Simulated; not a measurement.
An input for the program (SrCu2SnS4 (P3_121)):

```yaml
crystal:
  lattice:
    - [6.3465826589, 0.0, 0.0]
    - [-3.1732913294, 5.4963018098, 0.0]
    - [0.0, 0.0, 15.591788]
  atoms:
    - { symbol: Sr, position: [0.562144, 0.0, 0.83333333] }
    - { symbol: Sr, position: [0.0, 0.562144, 0.16666667] }
    - { symbol: Sr, position: [0.437856, 0.437856, 0.5] }
    - { symbol: Cu, position: [0.436505, 0.36384, 0.254545] }
    - { symbol: Cu, position: [0.563495, 0.927335, 0.07878833] }
    - { symbol: Cu, position: [0.36384, 0.436505, 0.745455] }
    - { symbol: Cu, position: [0.63616, 0.072665, 0.58787833] }
    - { symbol: Cu, position: [0.927335, 0.563495, 0.92121167] }
    - { symbol: Cu, position: [0.072665, 0.63616, 0.41212167] }
    - { symbol: Sn, position: [0.704893, 0.0, 0.33333333] }
    - { symbol: Sn, position: [0.295107, 0.295107, 0.0] }
    - { symbol: Sn, position: [0.0, 0.704893, 0.66666667] }
    - { symbol: S, position: [0.763817, 0.64668, 0.337993] }
    - { symbol: S, position: [0.882863, 0.236183, 0.00465967] }
    - { symbol: S, position: [0.35332, 0.117137, 0.67132633] }
    - { symbol: S, position: [0.117137, 0.35332, 0.32867367] }
    - { symbol: S, position: [0.236183, 0.882863, 0.99534033] }
    - { symbol: S, position: [0.64668, 0.763817, 0.662007] }
    - { symbol: S, position: [0.954786, 0.440973, 0.546119] }
    - { symbol: S, position: [0.486187, 0.045214, 0.21278567] }
    - { symbol: S, position: [0.045214, 0.486187, 0.78721433] }
    - { symbol: S, position: [0.440973, 0.954786, 0.453881] }
    - { symbol: S, position: [0.513813, 0.559027, 0.12054767] }
    - { symbol: S, position: [0.559027, 0.513813, 0.87945233] }
kpoints:
  mp_grid: { grid: [6, 6, 2] }
  band_path:
    path:
      - [0.0, 0.0, 0.0]
      - [0.5, 0.0, 0.0]
      - [0.33333333, 0.33333333, 0.0]
      - [0.0, 0.0, 0.5]
      - [0.5, 0.0, 0.5]
      - [0.33333333, 0.33333333, 0.5]
      - [0.0, 0.0, 0.1666666667]
    npoints: 1
hamiltonian:
  xc: pbe0
scf:
  occupations: { method: fixed }
  n_extra_bands: 12
output:
  eigenvalues: true
```

```sh
dft run input.yaml --threads 32 --pin off --max-ram 129024MiB --backend cuda --events-out ev --progress --plain --runs-dir out --devices 1 --max-vram 157GiB  # rebuilt from the run's record
```

How long will it take on 1 × NVIDIA GB200 with 32 threads of Arm Neoverse V2, shared host, and how much memory?

It took 64 s; on shared hardware allow 32 s to 2.1 min. Peak host memory was 6.7 GiB. The sizes that set the cost: 10625 plane waves a state, 14 irreducible k points and 18 SCF cycles.

Exact exchange couples every pair of k points and filled bands, so it costs far more than a semilocal run.

[Paths, hosts, dates, memory and timing lines, banners, echoed tables and standing remarks are left out of the program output.]

[Logs are printed without paths, hosts, clocks, repeated set-up lines and the standing remarks that a program may print on its own settings, such as how far it seeks lower states.]

[Runs of the session that timed out or met a known fault of the program may be left out.]

[Cells called generated may have been cut or substituted from an entry of the Crystallography Open Database or the Materials Project.]

[Hosts, paths, dates, database ids (printed as entryN), source tags and the programs' standing remarks are cut or masked in the printed files.]
